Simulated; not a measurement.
**BaTiO3: second-harmonic generation and kin**

How strongly does BaTiO3 double the frequency of light? The cell comes from an older database entry, whose edges can differ from later determinations, mostly by under a per cent.

Program: an electronic-structure code. Level of theory: DFT, PBE, plane-wave PAW, default files, scalar-relativistic, independent-particle optical response without local fields. Results are calculated unless marked as measured.

The database entry behind the starting cell differs from later determinations by our own check (c/a about 0.6 % short), so it need not match the best structure at ambient conditions.

**1. Set-up**

The structure is tetragonal, space group P4mm (No. 99). Conventional cell: a = 4.000 Å, b = 4.000 Å, c = 4.018 Å, α = 90.00°, β = 90.00°, γ = 90.00°. Ba has 12 O at 2.79 to 2.88 Å nearest. Nearest to Ti lie 6 O at 1.89 to 2.13 Å. O has 2 Ti at 2.00 Å and 4 Ba at 2.79 to 2.88 Å nearest. Nearest to O lie 2 Ti at 1.89 to 2.13 Å and 4 Ba at 2.83 Å. Farther neighbours and most contacts between anions are not listed.

Coordinates:

```cif
data_structure
_symmetry_space_group_name_H-M 'P 1'
_symmetry_Int_Tables_number 1
_cell_length_a 3.9998
_cell_length_b 3.9998
_cell_length_c 4.0180
_cell_angle_alpha 90.000
_cell_angle_beta 90.000
_cell_angle_gamma 90.000
_cell_volume 64.28
loop_
_atom_site_label
_atom_site_type_symbol
_atom_site_fract_x
_atom_site_fract_y
_atom_site_fract_z
_atom_site_occupancy
Ba1 Ba 0.00000 0.00000 0.00000 1
Ti2 Ti 0.50000 0.50000 0.49000 1
O3 O 0.00000 0.50000 0.51700 1
O4 O 0.50000 0.00000 0.51700 1
O5 O 0.50000 0.50000 0.01900 1
```

**2. Ground state and bands**

The self-consistent density comes first; it also tells whether there is a gap, which decides the occupations and the need for a Drude term.

This step: DFT, PBE, plane-wave PAW, default files, scalar-relativistic, ground state.

Contents of input.yaml:

```yaml
crystal:
  lattice:
    - [3.9998, 0.0, 0.0]
    - [0.0, 3.9998, 0.0]
    - [0.0, 0.0, 4.018]
  atoms:
    - { symbol: Ba, position: [0.0, 0.0, 0.0] }
    - { symbol: Ti, position: [0.5, 0.5, 0.49] }
    - { symbol: O, position: [0.0, 0.5, 0.517] }
    - { symbol: O, position: [0.5, 0.0, 0.517] }
    - { symbol: O, position: [0.5, 0.5, 0.019] }
kpoints:
  mp_grid: { grid: [6, 6, 6] }
  band_path:
    path:
      - [[0.0, 0.0, 0.0], [0.0, 0.5, 0.0], [0.5, 0.5, 0.0], [0.0, 0.0, 0.0], [0.0, 0.0, 0.5], [0.0, 0.5, 0.5], [0.5, 0.5, 0.5], [0.0, 0.0, 0.5]]
      - [[0.0, 0.5, 0.0], [0.0, 0.5, 0.5]]
      - [[0.5, 0.5, 0.0], [0.5, 0.5, 0.5]]
    npoints: 6
scf:
  occupations: { method: fermi_dirac, width: 0.05 }
  n_extra_bands: 9
hamiltonian:
  xc: pbe
  pseudopotentials: { kind: paw }
output:
  forces: true
  stress: true
  populations: true
  write_bands: true
  write_density: true
  write_potential: true
  elf: true
  volumetric_format: npy
```

Run with:

```sh
$ dft run input.yaml --threads 4 --pin off --max-ram 8192MiB --backend cpu --events-out ev --progress --plain --runs-dir out
```

Numbers of over 12 decimals in the logs are rounded to 6 here.

The program printed:

```text
[...]
Crystal: 5 atoms, lattice volume = 64.282 Å³
Basis set: ecut = 420 eV, 1237 PW (Γ), exchange–correlation on 54×54×54 points (8 copies of the dense FFT grid, shifted against one another)
Bands: 29, of which v1, the nominal top of the filled ones, is band 20 counted from 1 (19 counted from 0)
[...]
Space group: P4mm (ITA 99), of the structure as read, at distance tolerance 4.0e-5 Å
k-points: 40 of 216 (time reversal used)
[...]
preconditioner: auto → Resta (q_TF=auto, 2.521 Å⁻¹)  ε∞=4.7  [insulator: Δε(μ)=1.818 eV  Ē_g=13.608 eV  σ=0.050 eV  W_gap=1.00  n_scr=18 (ndim 8)  ℏωp=26.2 eV  f_vac=0.000  D(μ)=0.00/eV (n_scr^D=0)  ε∞_Penn≈4.7]
[...]
SCF 1 converged in 6 iterations: F = -10159.577571 eV  dr2 = 5.16e-9
[...]
SCF converged after 6 iterations
Free energy (F): -10159.577571 eV
[...]
Fermi energy:    11.240579 eV
[...]
```

The job ended after 2.2 s (4 threads of Intel Xeon Platinum 8559C (Emerald Rapids), shared host; peak memory 0.65 GiB).

Numbers from this step:

| Quantity | Value |
| --- | --- |
| free energy | -10159.5776 eV |
| Fermi energy | 11.24 eV |
| gap by band count | 1.836 eV |
| electrons | 40 |
| symmetry operations | 8 |
| pressure | 2.428 GPa |
| volume | 64.28 Å³ |
| gap on the path | 1.836 eV |
| least direct gap on the path | 2.088 eV |

There is a gap, 1.84 eV on the path. The cell is left with a pressure of 2.4 GPa and forces up to 0.31 eV/Å, as it stands unrelaxed at this level.

**3. Spectrum**

With the density converged, the vertical transitions are summed over the zone.

This step: DFT, PBE, plane-wave PAW, default files, scalar-relativistic, independent-particle optical response without local fields.

input.yaml, the sections that differ from step 2:

```yaml
kpoints:
  mp_grid: { grid: [6, 6, 6] }
scf:
  occupations: { method: fixed }
output:
  optics:
    e_range: [0, 20]
    de: 0.05
    sigma: 0.15
    nscf_kmesh: { grid: [6, 6, 6] }
    bands: { spectra_wanted_up_to: 20 }
# crystal, hamiltonian: as in step 2
```

The program printed:

```text
[...]
Crystal: 5 atoms, lattice volume = 64.282 Å³
Basis set: ecut = 420 eV, 1237 PW (Γ)
Bands: 25, of which v1, the nominal top of the filled ones, is band 20 counted from 1 (19 counted from 0)
Symmetry: 8 space group operations
[...]
k-points: 40 of 216 (time reversal used)
[...]
SCF iter   1: F=—  HF=-10159.577783 eV  |F-HF|=—  |Δ(HF+E_count)|=         —  Δρ=1.57e-3  dr2=9.48e-4  ethr=1.77e-3  ⟨swp⟩=4.3  Hψ=4219  notcnv=0  defer=74
[...]
SCF iter  10: F=-10159.578205 eV  HF=-10159.578205 eV  |F-HF|=3.64e-12  |Δ(HF+E_count)|=  1.82e-11  Δρ=4.47e-8  dr2=1.72e-12  ethr=1.00e-12  ⟨swp⟩=9.5  Hψ=4334  notcnv=0
SCF 1 converged in 10 iterations: F = -10159.578205 eV  dr2 = 1.72e-12
[...]
NSCF: frozen V_eff on 40 k-points
output.optics: what the bands over the 56 summed would add to eps1, eps2 and the energy-loss function is held between a lower and an upper bound (7 Lanczos steps). eps1, eps2 and their loss function (loss_summed_bands) are given on every row as the summed bands alone make them. Along an axis, on a row where the two bounds hold the loss function to about 1 % of the greater of itself and 0.5 % of |1/eps|, its cell (loss_completed) is given, with the completed eps1 and eps2 that it is formed of (a cell that is left empty reads nan in the table and null in the record). The two bounds hold it so along every axis on all 401 rows up to 20.000 eV. [rest of the remark cut]
SCF converged after 10 iterations
Free energy (F): -10159.578205 eV
[...]
Internal energy: -10159.578205 eV  (E = F + TS)
E sigma→0 (E₀):  -10159.578205 eV
Fermi energy:    10.302115 eV
[...]
--- Band table (eV; the first three rows and the last of 40) ---
  k-point 0: bands = [... 16 lower, 9.1493, 10.0358, 10.0502, 10.0502, 12.1378, 12.3488, 12.3488, 14.3317, ... 1 higher]
  k-point 1: bands = [... 16 lower, 8.9394, 9.4846, 9.9331, 9.9331, 12.1687, 12.7845, 12.7845, 14.3308, ... 1 higher]
  k-point 2: bands = [... 16 lower, 8.5743, 8.7124, 9.7283, 9.7283, 12.2322, 13.5422, 13.5422, 14.3312, ... 1 higher]
  k-point 39: bands = [... 16 lower, 7.9500, 10.2186, 10.2186, 10.3021, 14.5080, 14.5080, 14.5099, 16.9427, ... 1 higher]
```

Wall time 19 s (4 threads); peak memory 1.3 GiB.

Reading the cycles: dr2 is the Hartree energy of the density residual (eV), the measure of convergence; HF is the Harris–Foulkes estimate of the energy, which meets the free energy F at convergence.

Numbers from this step:

| Property | Result |
| --- | --- |
| electronic dielectric constant ε∞, mean over x, y and z (by symmetry where fewer were run) | 6.612 |
| absorption onset, first axis (α over 10⁴ cm⁻¹, or the direct gap if that lies higher) | 2.092 eV |
| main peak of Im epsilon, first axis | 4.147 eV |
| centre of weight of the strongest loss peak in the window | 13.37 eV |
| photocurrent from vertical transitions in a film 500 nm thick on a perfect mirror (two passes), AM1.5G, no front reflection, all carriers collected | 12.17 mA/cm² |
| least direct gap on the mesh | 2.088 eV |
| bands summed | 56 |
| spectra valid up to | 26.77 eV |
| program's estimate of the k-sum error in Im epsilon | 0.09 % |
| electrons in the f-sum | 26.47 |

The Im ε has structure finer than the step of the table below, so its rows give means over 1 eV, whole bins alone (the curve runs from 0 to 20 eV). Peaks (eV: height): E ∥ x or y 4.2: 9.58, 7.0: 4.70, 8.8: 5.31, 19.0: 5.04; E ∥ z 4.2: 10.1, 8.8: 5.31, 19.0: 4.92.

The Im ε by photon energy; means over each step:

| photon energy (eV) | E ∥ x or y | E ∥ z |
| --- | --- | --- |
| 1 | 0 | 0 |
| 2 | 0.482 | 0.113 |
| 3 | 4.10 | 2.72 |
| 4 | 8.14 | 8.37 |
| 5 | 3.89 | 4.52 |
| 6 | 2.89 | 3.21 |
| 7 | 4.29 | 4.48 |
| 8 | 3.99 | 4.26 |
| 9 | 4.77 | 4.98 |
| 10 | 4.41 | 4.33 |
| 11 | 3.39 | 3.34 |
| 12 | 2.43 | 2.43 |
| 13 | 1.16 | 1.16 |
| 14 | 0.777 | 0.746 |
| 15 | 0.651 | 0.634 |
| 16 | 1.30 | 1.25 |
| 17 | 2.09 | 2.01 |
| 18 | 3.91 | 3.95 |
| 19 | 4.36 | 4.30 |

**4. Second-order susceptibility**

Perturbation theory gives the static χ(2) as a third derivative of the energy, with local fields and without empty bands; it vanishes with a centre of inversion.

This step: DFT, PBE, plane-wave PAW, default files, scalar-relativistic, static second-order response by perturbation theory.

input.yaml, as its differences from that of step 3:

```diff
@@ -18,8 +18,3 @@
   pseudopotentials: { kind: paw }
-output:
-  optics:
-    e_range: [0, 20]
-    de: 0.05
-    sigma: 0.15
-    nscf_kmesh: { grid: [6, 6, 6] }
-    bands: { spectra_wanted_up_to: 20 }
+dielectric:
+  raman: true
```

The program printed:

```text
[...]
Crystal: 5 atoms, lattice volume = 64.282 Å³
Basis set: ecut = 420 eV, 1237 PW (Γ), exchange–correlation on 54×54×54 points (8 copies of the dense FFT grid, shifted against one another)
Bands: 25, of which v1, the nominal top of the filled ones, is band 20 counted from 1 (19 counted from 0)
[...]
k-points: 80 of 216 (irreducible under 2 space group operations, time reversal used)
[...]
SCF 1 converged in 9 iterations: F = -10159.577571 eV  dr2 = 4.32e-11
[...]
DFPT response loops at Γ: preconditioner auto → none (the input reference at scf.mixing.eps_inf says where Resta's filter doesn't serve); β = 0.50; Broyden in place of MSR1
[...]
Bands: 21, of which v1, the nominal top of the filled ones, is band 20 counted from 1 (19 counted from 0)
k-points: 40 of 512 (time reversal used)
[...]
SCF 1 converged in 8 iterations: F = -10159.573147 eV  dr2 = 1.09e-11
[...]
SCF converged after 9 iterations
Free energy (F): -10159.577571 eV
[...]
Fermi energy:    10.302041 eV
[...]
ε∞ (high-frequency dielectric tensor):
[...]
solved inside a basis spanned on kpoints, on 8×8×8 k-points: ε∞ is read to err by 2.1e-2, Z* by 2.7e-2 e (field_mesh: kpoints solves on kpoints); Z* is corrected for what the basis lacks
[...]
```

Wall time 71 s (4 threads); peak memory 1.6 GiB; 4.5 min of CPU time.

This step gave:

```
largest chi(2) component at low energy : 43.57 pm/V
```

Static second-order susceptibility; symmetry ties some of these components together. Chi2, by row:

| component | χ(2) (pm/V) | d (pm/V) |
| --- | --- | --- |
| xxz | 18.05 | 9.03 |
| yyz | 18.05 | 9.03 |
| zzz | 43.57 | 21.79 |

**5. What came out**

```yaml
gap_on_the_path: 1.84 eV
least_direct_gap_on_the_path: 2.09 eV
electronic_dielectric_constant_eps_infinity_mean_over_x_y_and_z_by_symmetry_where_fewer_were_run_independent_particles: 6.61
absorption_onset_first_axis_alpha_over_1e4_cm_minus1_or_the_direct_gap_if_that_lies_higher: 2.09 eV
main_peak_of_im_epsilon_first_axis: 4.15 eV
centre_of_weight_of_the_strongest_loss_peak_in_the_window_first_axis: 13.4 eV
photocurrent_from_vertical_transitions_in_a_film_500_nm_thick_on_a_perfect_mirror_two_passes_am1p5g_no_front_reflection_all_carriers_collected: 12.2 mA/cm²
largest_chi_2_component_at_low_energy_second_order_susceptibility: 43.6 pm/V
```

**Reading.** The largest component at low energy is 43.6 pm/V. In the base spectrum excitons and phonon-assisted transitions are missing, and so are local fields; PBE gaps are as a rule too small, which pulls the onset down and ε∞ up. In the base run ε includes the program's bounded estimate of what the bands above those summed add. Spin-orbit coupling is left out although heavy atoms are present.

[Logs are printed without paths, hosts, clocks, repeated set-up lines and the standing remarks that a program may print on its own settings, such as how far it seeks lower states.]

[Hosts, paths, dates, database ids (printed as entryN), source tags and the programs' standing remarks are cut or masked in the printed files.]
